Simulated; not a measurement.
# Bands by layer and vacuum level of the (110) face of CsCl-type AlCo (8-atom slab), part 2 of 3

How far below the vacuum do the levels of the (110) face of CsCl-type AlCo (8-atom slab) lie, and where along the normal do they sit?

DFT, PBEsol, plane-wave PAW, scalar-relativistic; PAW set soft_1.

So far, work function, upper face (eV): step 2 (relaxing the atoms) 4.94.

## (3) Layer-resolved bands, DOS and potential

The main run: bands along the zone's path, each state's share in the top and middle regions, the DOS and the planar potential.

The input, input.yaml:

```yaml
crystal:
  lattice:
    - [2.81940321, 0.0, 0.0]
    - [0.0, 3.9872382574, 0.0]
    - [0.0, 0.0, 21.9808573861]
  atoms:
    - { symbol: Al, position: [1.0, 0.0, 0.6410788379] }
    - { symbol: Co, position: [0.5, 0.5, 0.6325202618], spin: 2.0 }
    - { symbol: Al, position: [1.0, 0.5, 0.545348985] }
    - { symbol: Co, position: [0.5, 0.0, 0.545348985], spin: 2.0 }
    - { symbol: Al, position: [1.0, 0.0, 0.454651015] }
    - { symbol: Co, position: [0.5, 0.5, 0.454651015], spin: 2.0 }
    - { symbol: Al, position: [1.0, 0.5, 0.3589211621] }
    - { symbol: Co, position: [0.5, 0.0, 0.3674797382], spin: 2.0 }
magnetization:
  spin_polarized: true
kpoints:
  mp_grid: { grid: [14, 10, 1] }
scf:
  occupations: { method: fermi_dirac, width: 0.05 }
  n_extra_bands: 8
hamiltonian:
  xc: pbesol
  pseudopotentials: { kind: paw, paw: { folder: soft_1 }, xc_functional: pbe }
output:
  forces: true
  write_potential: true
  volumetric_format: []
  dos:
    projected: true
    de: 0.05
    e_range: [-30, 12]
    method: { smearing: { sigma: 0.15, scheme: gaussian } }
  eigenstates:
    kpoints:
      - [0.5, 0.0, 0.0]
      - [0.46428571, 0.0, 0.0]
      - [0.42857143, 0.0, 0.0]
      - [0.39285714, 0.0, 0.0]
      - [0.35714286, 0.0, 0.0]
      - [0.32142857, 0.0, 0.0]
      # [... 40 more points ...]
      - [0.5, 0.1, 0.0]
      - [0.5, 0.05, 0.0]
    e_range: [-8.0, 4.0]
    unfold:
      supercell_matrix: [[1, 0, 0], [0, 1, 0], [0, 0, 1]]
      layers:
        axis: 3
        edges: [0.176945, 0.428682, 0.569661, 0.569761, 0.823054]
```

On the command line:

```sh
$ dft run input.yaml --threads 4 --pin off --max-ram 11264MiB --backend cpu --events-out ev --progress --plain --runs-dir out
```

Numbers of over 12 decimals in the logs are rounded to 6 here.

The program printed:

```text
[...]
Crystal: 8 atoms, lattice volume = 247.101 Å³
Basis set: ecut = 420 eV, 4837 PW (Γ), exchange–correlation on 40×54×300 points (8 copies of the dense FFT grid, shifted against one another)
Bands: 48, of which v1, the nominal top of the filled ones, is band 40 counted from 1 (39 counted from 0)
Symmetry: 8 space group operations
[...]
k-points: 48 of 140
[...]
Starting moments: Σ|m| = 8 μB on 4 of 8 sites
[...]
SCF iter   1: F=—  HF=-22467.778713 eV  |F-HF|=—  |Δ(HF+E_count)|=         —  Δρ=6.46e-2 (↑6.46e-2 ↓5.58e-2)  dr2=1.35e1  dr2_m=7.64e0  M=3.440 μB ∫|m|=4.265 μB  β_m=0.30  ethr=3.10e-3  ⟨swp⟩=10.5  Hψ=24963  notcnv=0
[...]
SCF iter  17: F=-22471.710761 eV  HF=-22471.710761 eV  |F-HF|=2.89e-9  |Δ(HF+E_count)|=  3.89e-10  Δρ=5.41e-7 (↑5.41e-7 ↓4.87e-7)  dr2=3.22e-9  dr2_m=2.10e-11  M=-0.000 μB ∫|m|=0.000 μB  ethr=4.09e-12  ⟨swp⟩=14.9  Hψ=34204  notcnv=0
SCF 1 converged in 17 iterations: F = -22471.710761 eV  dr2 = 3.22e-9
[...]
WARN: the starting moments were not kept: the SCF closed with an absolute magnetisation of 5.1e-5 μB, where they sum to 8 μB in size (4 sites). That is at most 0.1 of that sum. Measured as dr2_m measures the in/out step, that magnetisation stands 1.0e-9 eV from none, at or under the dr2_threshold of 1.0e-7 eV: it is no larger than a step whose dr2_m would equal this threshold. The system may hold no moment; this SCF  [...]
[...]
NSCF: frozen V_eff on 48 k-points
SCF converged after 17 iterations
Magnetization: -0.0000 μB (40.0000 up, 40.0000 down)
Absolute magnetization: 0.0001 μB (∫|ρ↑−ρ↓|, with the PAW one-centre terms)
[...]
Per-site moments (μB) at R_I (Å): [(3.5510307598956703e-7, 1.010176), (-1.3893336890962427e-5, 0.981256), (4.3022030318651643e-7, 0.981256), (-4.7950228346477094e-6, 1.007191), (4.3022030317300795e-7, 0.981256), (-4.795022834339465e-6, 1.007191), (3.551030758246757e-7, 1.010176), (-1.3893336891202646e-5, 0.981256)]
Free energy (F): -22471.710761 eV
[...]
Internal energy: -22471.667852 eV  (E = F + TS)
E sigma→0 (E₀):  -22471.689306 eV
Entropy (-TS):   -0.042909 eV (-5.364 meV/atom)
Fermi energy:    2.203305 eV
[...]
--- Forces (eV/Å), atoms counted from 1 ---
  atom   1  Al     0.00000000     0.00000000    -0.00071655
  atom   2  Co     0.00000000     0.00000000     0.00041947
  atom   3  Al     0.00000000     0.00000000    -0.06105133
  atom   4  Co     0.00000000     0.00000000    -0.04184160
  atom   5  Al     0.00000000     0.00000000     0.06105133
  atom   6  Co     0.00000000     0.00000000     0.04184160
  atom   7  Al     0.00000000     0.00000000     0.00071655
  atom   8  Co     0.00000000     0.00000000    -0.00041947
  max |Σ_I F_I| component: 2.98e-18 eV/Å
--- Band table (eV; the first three rows and the last of 96) ---
  k-point 0 ↑: bands = [... 36 lower, 1.7584, 1.7677, 1.7870, 1.7949, 1.8719, 1.8881, 3.3683, 5.1956, ... 4 higher]
  k-point 1 ↑: bands = [... 36 lower, 1.7231, 1.7453, 1.8209, 1.8255, 1.8445, 1.8863, 3.1338, 4.5572, ... 4 higher]
  k-point 2 ↑: bands = [... 36 lower, 1.6715, 1.7896, 1.8031, 1.8775, 1.9035, 1.9093, 2.9575, 3.7454, ... 4 higher]
  k-point 47 ↓: bands = [... 36 lower, 1.4515, 1.4515, 1.9849, 1.9849, 2.4236, 2.4236, 2.8095, 2.8095, ... 4 higher]
```

Run time: 1.8 min. Hardware: 4 threads of Intel Xeon at 2.50GHz (Skylake/Cascade Lake), shared host; peak memory 1.2 GiB.

This step gave:

```
free energy                                    : -22471.7108 eV
energy at zero smearing                        : -22471.6893 eV
smearing term TS                               : 0.04291 eV
Fermi energy                                   : 2.203 eV
zero of energy                                 : Fermi level
share of occupied states in no projected shell : 0.0154 of the occupied states in the window
DOS at the Fermi level                         : 5.437 states/eV/cell
work function, upper face                      : 4.953 eV
work function, lower face                      : 4.953 eV
```

A(k,E), total, spin up over k along the path and E. Zero: Fermi level.

Ten even steps from '0' (0.1 eV⁻¹) to '9' (11.1 eV⁻¹), each cell a mean:
```
021110001100000001100123210000
101110000000001221000000000001
102200000000011000011000000111
121210011001112222211200001211
321111000111211100000121123333
211111100001001111222234444333
443334444444555542111123344444
446545799999765556555676654444
334677666666788887789876665433
455554333444444446776554445554
432223333334455555555543433334
112346665432211111333124322111
123332223211102222101421222221
332100000110111000002121111233
112100000012110000120012223211
111010000000101012100022321111
111000110000001210001212222111
110100000001010000011110111110
100010000000110001211100000122
000000000001101122001000000000
000000011100001000120000000000
000000000000011001200000000000
```
Columns: k along the path (Å⁻¹) from 0 to 3.80; rows upwards: E (eV) from -7.7 to 3.07.

A(k,E), total, spin dn over k along the path and E. Zero: Fermi level.

Values in eV⁻¹, 12 rows by 16 columns, each cell a mean:
```
1.4 1.7 1.8 0.4 0.9 0.7 0.7 0.9 1.5 1.7 0.5 1.1 2.1 1.4 0.6 0.8
1.6 2.4 1.2 1.0 0.5 0.7 0.8 1.8 1.5 1.7 1.9 1.2 0.4 0.4 1.3 1.9
3.1 1.8 1.6 0.9 1.1 1.3 1.9 1.7 1.7 1.2 1.3 2.1 2.4 3.2 3.8 3.2
4.5 3.7 3.7 4.8 5.2 5.3 5.2 5.2 4.9 3.5 2.2 2.5 4.5 5.0 4.5 4.6
4.9 6.5 7.5 8.1 8.3 8.2 8.1 7.9 8.0 8.4 8.6 9.1 8.2 7.0 5.6 4.8
5.0 4.7 4.3 3.8 3.7 4.4 4.9 5.0 5.2 6.2 6.9 5.9 4.7 4.7 4.8 5.1
2.0 3.2 5.1 5.4 5.1 3.5 2.1 1.8 2.1 2.4 2.6 3.1 3.5 2.9 2.5 2.0
3.2 2.8 0.8 0.5 0.7 1.6 1.4 1.3 0.8 0.6 1.7 1.9 2.2 2.2 2.8 3.1
2.0 1.2 1.0 0.6 0.3 0.5 1.4 1.2 1.7 1.9 0.8 1.5 2.7 3.1 2.1 2.0
1.6 0.8 0.5 0.6 0.9 1.0 0.9 1.2 0.6 0.5 1.7 1.9 1.6 1.5 2.1 1.7
1.0 0.7 0.7 0.8 0.3 0.5 1.4 1.2 1.7 1.8 1.4 1.0 0.2 0.2 0.6 1.3
0.4 0.7 0.5 0.3 0.8 0.6 0.2 1.3 0.6 1.5 1.1 0.1 0.1 0.1 0.1 0.1
```
Columns: k along the path (Å⁻¹) from 0 to 3.80; rows upwards: E (eV) from -7.7 to 3.07.

A(k,E), top over k along the path and E. Zero: Fermi level.

Values in eV⁻¹, 12 rows by 16 columns, each cell a mean:
```
1.0 1.1 1.0 0.2 0.5 0.4 0.5 0.6 1.1 1.2 0.4 0.9 1.8 1.1 0.4 0.5
1.0 1.5 0.6 0.6 0.3 0.4 0.5 1.1 1.0 1.1 1.2 0.6 0.2 0.2 0.7 1.2
1.8 1.1 1.1 0.6 0.6 0.6 0.9 1.0 1.0 0.8 0.7 1.1 1.1 1.6 2.2 1.9
2.4 2.2 2.4 3.3 3.8 3.9 3.7 3.6 3.3 2.2 1.3 1.5 2.5 3.0 2.5 2.4
2.6 3.4 4.2 4.6 4.6 4.5 4.5 4.2 4.4 5.0 5.1 5.6 5.5 4.4 3.3 2.6
3.4 3.2 2.9 2.5 2.4 2.7 2.7 2.6 2.6 3.1 4.0 3.6 2.5 2.5 2.9 3.4
1.2 1.7 2.3 2.3 2.4 1.6 1.0 1.0 1.2 1.3 1.2 1.4 1.9 1.7 1.6 1.2
1.6 1.3 0.3 0.2 0.3 0.8 0.8 0.7 0.5 0.3 0.9 0.9 1.0 1.3 1.4 1.5
1.1 0.6 0.5 0.3 0.2 0.2 0.8 0.7 1.0 1.1 0.5 1.1 1.7 1.7 1.3 1.3
0.9 0.5 0.3 0.3 0.5 0.5 0.5 0.8 0.4 0.4 1.3 1.0 0.5 0.6 0.9 0.9
0.4 0.5 0.5 0.5 0.2 0.4 0.8 0.8 1.3 1.4 0.7 0.4 0.1 0.1 0.2 0.5
0.2 0.4 0.3 0.2 0.5 0.4 0.2 0.8 0.4 0.6 0.4 0.1 0.0 0.0 0.0 0.1
```
Columns: k along the path (Å⁻¹) from 0 to 3.80; rows upwards: E (eV) from -7.7 to 3.07.

A(k,E), middle over k along the path and E. Zero: Fermi level.

Ten even steps from '_' (0.1 eV⁻¹) to '@' (9.0 eV⁻¹), each cell a mean:
```
__....__....____....______________....________....__________
____......____________________....__________________________
..__..::..__________..________________....____________......
......::..____....____....::::::::::......--________..::....
::--::__....____....::::::::....__________..--::::--==::::::
==::..__......________..________....::::::::--==++++========
++++------------::::::------====--::........::====--==++++++
====**++==**%%%%######**++++====++++++====++**++++==========
==++**@@%%##**##%%%%%%@@@@@@@@@@%%%%##%%@@%%**++++++++++====
======--==----------==++++++++**##%%%%##**++++++++++++======
----::::::::::::::::--====++**********++++============------
....::--**%%%%##****==--::::......::--====..--==--::........
::::--++++==========::::....::::::::..__::**--..::::::::::::
====--::..________..::__......________..::::--::::::..--====
::..::..____________..::....________..::____..--::::--::::::
..::..__..____________....__..__..::..______....--::........
......____............______..::..________..::==----::......
....________________....________________....--....::::::....
::______________________..__________..__..--________..::----
..______________________....__......__..--__________________
__..______________________..________..--____________________
____________________________..____::--______________________
```
Columns: k along the path (Å⁻¹) from 0 to 3.80; rows upwards: E (eV) from -7.7 to 3.07.

Peaks of A(k,E) at the labelled points: for each region the eleven nearest the zero at most, each over 6 % of that point's highest, and the highest may be left out; weight and spread sum the levels within three half widths or 0.3 eV, so near peaks share levels. Peaks of the spectral function, the first 40 of 114 rows:

| point | weight on | E (eV) | A (1/eV) | weight near the peak | rms spread of levels (eV) |
| --- | --- | --- | --- | --- | --- |
| X | total | -3.44 | 13.04 | 6 | 0.03 |
| X | total | -2.76 | 5.75 | 2 | 0 |
| X | total | -1.92 | 17.19 | 8 | 0.044 |
| X | total | -1.44 | 11.38 | 6 | 0.19 |
| X | total | -0.68 | 12.85 | 10 | 0.244 |
| X | total | 0.06 | 13.38 | 8 | 0.148 |
| X | total | 0.66 | 8.125 | 6 | 0.179 |
| X | total | 0.76 | 8.213 | 6 | 0.179 |
| X | total | 1.02 | 6.82 | 6 | 0.179 |
| X | total | 1.7 | 5.307 | 2 | 0 |
| X | total | 2.2 | 5.024 | 2 | 0 |
| X | top | -3.44 | 3.237 | 1.474 | 0.032 |
| X | top | -2.76 | 1.83 | 0.655 | 0 |
| X | top | -1.9 | 6.279 | 3.409 | 0.151 |
| X | top | -1.44 | 3.108 | 2.007 | 0.203 |
| X | top | -0.66 | 4.066 | 2.731 | 0.219 |
| X | top | -0.22 | 2.533 | 3.547 | 0.335 |
| X | top | 0.06 | 3.287 | 2.059 | 0.156 |
| X | top | 0.82 | 2.504 | 1.762 | 0.147 |
| X | top | 1.04 | 2.586 | 1.762 | 0.147 |
| X | top | 1.7 | 1.525 | 0.547 | 0 |
| X | top | 2.2 | 1.885 | 0.782 | 0 |
| X | middle | -4.2 | 2.917 | 1.69 | 0.201 |
| X | middle | -3.44 | 6.604 | 3.067 | 0.028 |
| X | middle | -2.76 | 2.103 | 0.695 | 0 |
| X | middle | -1.94 | 4.946 | 2.02 | 0.016 |
| X | middle | -1.44 | 5.196 | 1.999 | 0.055 |
| X | middle | -0.92 | 5.807 | 3.778 | 0.139 |
| X | middle | 0.06 | 6.846 | 3.905 | 0.138 |
| X | middle | 0.62 | 4.924 | 2.484 | 0.138 |
| X | middle | 1.7 | 2.274 | 0.913 | 0 |
| X | middle | 2.2 | 1.266 | 0.441 | 0 |
| Γ | total | -7.02 | 4.341 | 2 | 0 |
| Γ | total | -5.28 | 4.446 | 2 | 0 |
| Γ | total | -2.4 | 14.04 | 10 | 0.155 |
| Γ | total | -1.32 | 13.37 | 10 | 0.181 |
| Γ | total | -1.04 | 15.79 | 14 | 0.23 |
| Γ | total | -0.78 | 19.82 | 22 | 0.255 |
| Γ | total | -0.42 | 28.66 | 20 | 0.183 |
| Γ | total | 1.16 | 4.766 | 2 | 0 |

The DOS has structure finer than the step of the table below, so its rows give means over 1 eV, whole bins alone (the curve runs from -12.2 to 2.83 eV). Peaks (eV: height): total -0.8: 21.4; Co 3d -0.8: 19.6; Al 3p -3.2: 2.10, -1.5: 1.58, -0.2: 1.19, 1.2: 1.62; Al 3s -8.0: 0.536, -6.7: 0.817, -6.0: 1.02, -5.2: 0.948; Co 4s -8.8: 0.318, -8.0: 0.322, -3.2: 0.310, -1.8: 0.386.

* holds the states left over by the projection beside any projected weight of its own. Table of DOS by E, zero at the Fermi level; means over each step; values in states/eV/cell:

| E (eV) | total | Co 3d | Al 3p | Al 3s | Co 4s | Co 4p* |
| --- | --- | --- | --- | --- | --- | --- |
| -11 | 0.00357 | 0 | 3.8e-4 | 0.00145 | 0.00172 | 1.2e-5 |
| -10 | 0.395 | 7.3e-4 | 0.0835 | 0.150 | 0.159 | 0.00213 |
| -9 | 0.720 | 0.00663 | 0.249 | 0.252 | 0.204 | 0.00687 |
| -8 | 0.970 | 0.0213 | 0.391 | 0.337 | 0.208 | 0.0126 |
| -7 | 1.44 | 0.0812 | 0.586 | 0.531 | 0.219 | 0.0238 |
| -6 | 1.87 | 0.226 | 0.693 | 0.754 | 0.165 | 0.0357 |
| -5 | 2.46 | 0.695 | 0.831 | 0.756 | 0.138 | 0.0412 |
| -4 | 2.68 | 1.02 | 0.988 | 0.439 | 0.189 | 0.0455 |
| -3 | 5.92 | 3.54 | 1.78 | 0.252 | 0.225 | 0.123 |
| -2 | 9.34 | 7.26 | 1.48 | 0.193 | 0.207 | 0.200 |
| -1 | 17.0 | 15.2 | 1.25 | 0.125 | 0.170 | 0.295 |
| 0 | 7.26 | 5.86 | 0.983 | 0.0939 | 0.168 | 0.151 |
| 1 | 4.00 | 2.33 | 1.19 | 0.166 | 0.137 | 0.175 |
| 2 | 2.17 | 0.822 | 0.970 | 0.156 | 0.0433 | 0.178 |

This run's widths, added to any smearing of the DOS itself: Gaussian 0.3 eV, Lorentzian 0.1 eV plus 0.08 an eV of depth. Table of intensity by binding energy, zero at the Fermi level; values in % of the maximum within 13 eV:

| binding energy (eV) | 21.2 eV | 100 eV | 1486.7 eV | 5414.7 eV | 8047.8 eV |
| --- | --- | --- | --- | --- | --- |
| -1 | 1.46 | 1.42 | 1.49 | 2.00 | 2.42 |
| 0 | 24.7 | 24.9 | 24.7 | 29.2 | 33.1 |
| 1 | 93.0 | 91.7 | 93.5 | 95.3 | 96.4 |
| 2 | 44.4 | 43.2 | 45.2 | 58.5 | 69.8 |
| 3 | 23.2 | 20.6 | 24.6 | 45.7 | 63.3 |
| 4 | 10.2 | 7.60 | 11.8 | 38.5 | 60.1 |
| 5 | 8.59 | 5.10 | 10.3 | 43.0 | 68.2 |
| 6 | 5.97 | 2.63 | 7.77 | 42.3 | 69.2 |
| 7 | 3.79 | 1.43 | 5.43 | 34.3 | 57.9 |
| 8 | 2.55 | 0.843 | 4.01 | 28.1 | 48.4 |
| 9 | 1.69 | 0.520 | 2.88 | 21.5 | 37.5 |
| 10 | 1.02 | 0.308 | 1.85 | 14.4 | 25.3 |
| 11 | 0.362 | 0.151 | 0.591 | 4.11 | 7.15 |
| 12 | - | 0.100 | 0.275 | 1.63 | 2.78 |

Maxima picked by a test of local sharpness, so broad peaks and shoulders can be missing; peaks within 0.45 eV of a curve's cut are left out. Valence peaks, by row:

| photon energy (eV) | binding energy (eV) | height (% of the maximum within 13 eV) | main shell | its share (%) |
| --- | --- | --- | --- | --- |
| 21.2 | 0.8 | 100 | Co 3d | 97.69 |
| 100 | 0.8 | 100 | Co 3d | 99.28 |
| 1487 | 0.8 | 100 | Co 3d | 97.23 |
| 5415 | 5.15 | 43.54 | Al 3s | 67.86 |
| 5415 | 3.05 | 45.86 | Co 3d | 35.56 |
| 5415 | 0.85 | 100 | Co 3d | 80.77 |
| 8048 | 5.95 | 69.39 | Al 3s | 66.04 |
| 8048 | 5.2 | 69.32 | Al 3s | 68.01 |
| 8048 | 3.2 | 65.62 | Co 4s | 49.12 |
| 8048 | 1.6 | 94.82 | Co 3d | 43.37 |
| 8048 | 0.85 | 100 | Co 3d | 66.72 |

The planar mean, electrostatic potential oscillates, so the rows of the table below give means over windows of 1 Å about each position, cut where the curve ends. Its maxima inside the range that stand out by 2 % of the span (Å: eV): 8.9: -1.82, 11.0: -1.84, 13.0: -1.82. Its minima: 8.2: -11.8, 10.0: -11.7, 12.0: -11.7, 13.8: -11.8.

From the Fermi level. Table of planar mean, electrostatic potential by z; means over each step:

| z (Å) | planar mean, electrostatic potential (eV) |
| --- | --- |
| 0 | 4.95 |
| 1 | 4.95 |
| 2 | 4.95 |
| 3 | 4.95 |
| 4 | 4.95 |
| 5 | 4.91 |
| 6 | 4.45 |
| 7 | -0.611 |
| 8 | -10.5 |
| 9 | -4.69 |
| 10 | -10.8 |
| 11 | -4.81 |
| 12 | -10.8 |
| 13 | -4.73 |
| 14 | -10.5 |
| 15 | -0.387 |
| 16 | 4.47 |
| 17 | 4.92 |
| 18 | 4.95 |
| 19 | 4.95 |
| 20 | 4.95 |
| 21 | 4.95 |

The intensity has structure finer than the step of the table below, so its rows give means over 0.5 eV, whole bins alone (the curve runs from -12.2 to 1.43 eV). Peaks (eV: height): Al K-beta -2.88: 100.0; Al K-beta, E along x -3.08: 115; Al K-beta, E along y -3.08: 107, -1.27: 106; Al K-beta, E along z -1.68: 115; Al L2,3 -5.17: 99.9, -1.68: 39.0.

Shapes are the site's partial DOS without matrix elements, which overweights lines from ligand s bands. Table of intensity by emission energy less the core level's binding energy, zero at the Fermi level; means over each step; values in % of the unpolarised maximum:

| emission energy less the core level's binding energy (eV) | Al K-beta | Al K-beta, E along x | Al K-beta, E along y | Al K-beta, E along z | Al L2,3 | Co L-alpha |
| --- | --- | --- | --- | --- | --- | --- |
| -11.5 | 2.32 | 2.49 | 2.21 | 2.26 | 2.92 | 0.251 |
| -11.0 | 3.24 | 3.43 | 3.04 | 3.23 | 4.98 | 0.283 |
| -10.5 | 4.96 | 5.21 | 4.61 | 5.04 | 10.4 | 0.323 |
| -10.0 | 7.71 | 8.28 | 7.35 | 7.50 | 18.1 | 0.375 |
| -9.5 | 11.2 | 12.3 | 10.9 | 10.4 | 23.3 | 0.444 |
| -9.0 | 15.6 | 16.9 | 14.9 | 15.2 | 30.5 | 0.540 |
| -8.5 | 20.5 | 22.1 | 19.2 | 20.3 | 39.0 | 0.671 |
| -8.0 | 24.9 | 27.7 | 23.8 | 23.2 | 45.2 | 0.853 |
| -7.5 | 28.9 | 32.8 | 27.8 | 26.0 | 50.3 | 1.12 |
| -7.0 | 34.2 | 38.5 | 32.2 | 31.9 | 64.8 | 1.53 |
| -6.5 | 39.1 | 44.4 | 35.7 | 37.2 | 80.0 | 2.14 |
| -6.0 | 43.2 | 51.5 | 39.7 | 38.5 | 94.4 | 3.05 |
| -5.5 | 47.3 | 57.3 | 43.7 | 41.0 | 96.3 | 4.50 |
| -5.0 | 52.0 | 62.2 | 48.7 | 45.0 | 95.5 | 6.27 |
| -4.5 | 57.3 | 67.1 | 56.6 | 48.1 | 77.3 | 8.13 |
| -4.0 | 66.3 | 76.4 | 70.5 | 51.9 | 60.4 | 10.8 |
| -3.5 | 83.4 | 97.7 | 92.9 | 59.6 | 43.8 | 16.6 |
| -3.0 | 98.6 | 113 | 106 | 76.5 | 37.5 | 26.3 |
| -2.5 | 97.4 | 105 | 95.6 | 91.9 | 23.2 | 37.3 |
| -2.0 | 89.5 | 81.1 | 80.2 | 107 | 26.3 | 52.4 |
| -1.5 | 87.4 | 57.1 | 95.9 | 109 | 33.2 | 75.0 |
| -1.0 | 77.4 | 52.0 | 95.9 | 84.0 | 17.9 | 95.4 |
| -0.5 | 62.7 | 47.2 | 76.8 | 62.5 | 12.3 | 82.3 |
| 0.0 | 37.9 | 24.6 | 47.7 | 36.8 | 9.10 | 36.3 |
| 0.5 | 11.9 | 8.52 | 14.1 | 11.6 | 1.18 | 10.7 |
| 1.0 | 5.95 | 4.78 | 6.82 | 5.92 | 0.907 | 4.99 |

(Continued in part 3 of 3.)

[Logs are printed without paths, hosts, clocks, repeated set-up lines and the standing remarks that a program may print on its own settings, such as how far it seeks lower states.]

[Hosts, paths, dates, database ids (printed as entryN), source tags and the programs' standing remarks are cut or masked in the printed files.]

[Maps of the electrostatic potential energy from the program leave out the sawtooth potential of an applied field or a dipole correction, so their vacuum need not be flat; work functions include it.]
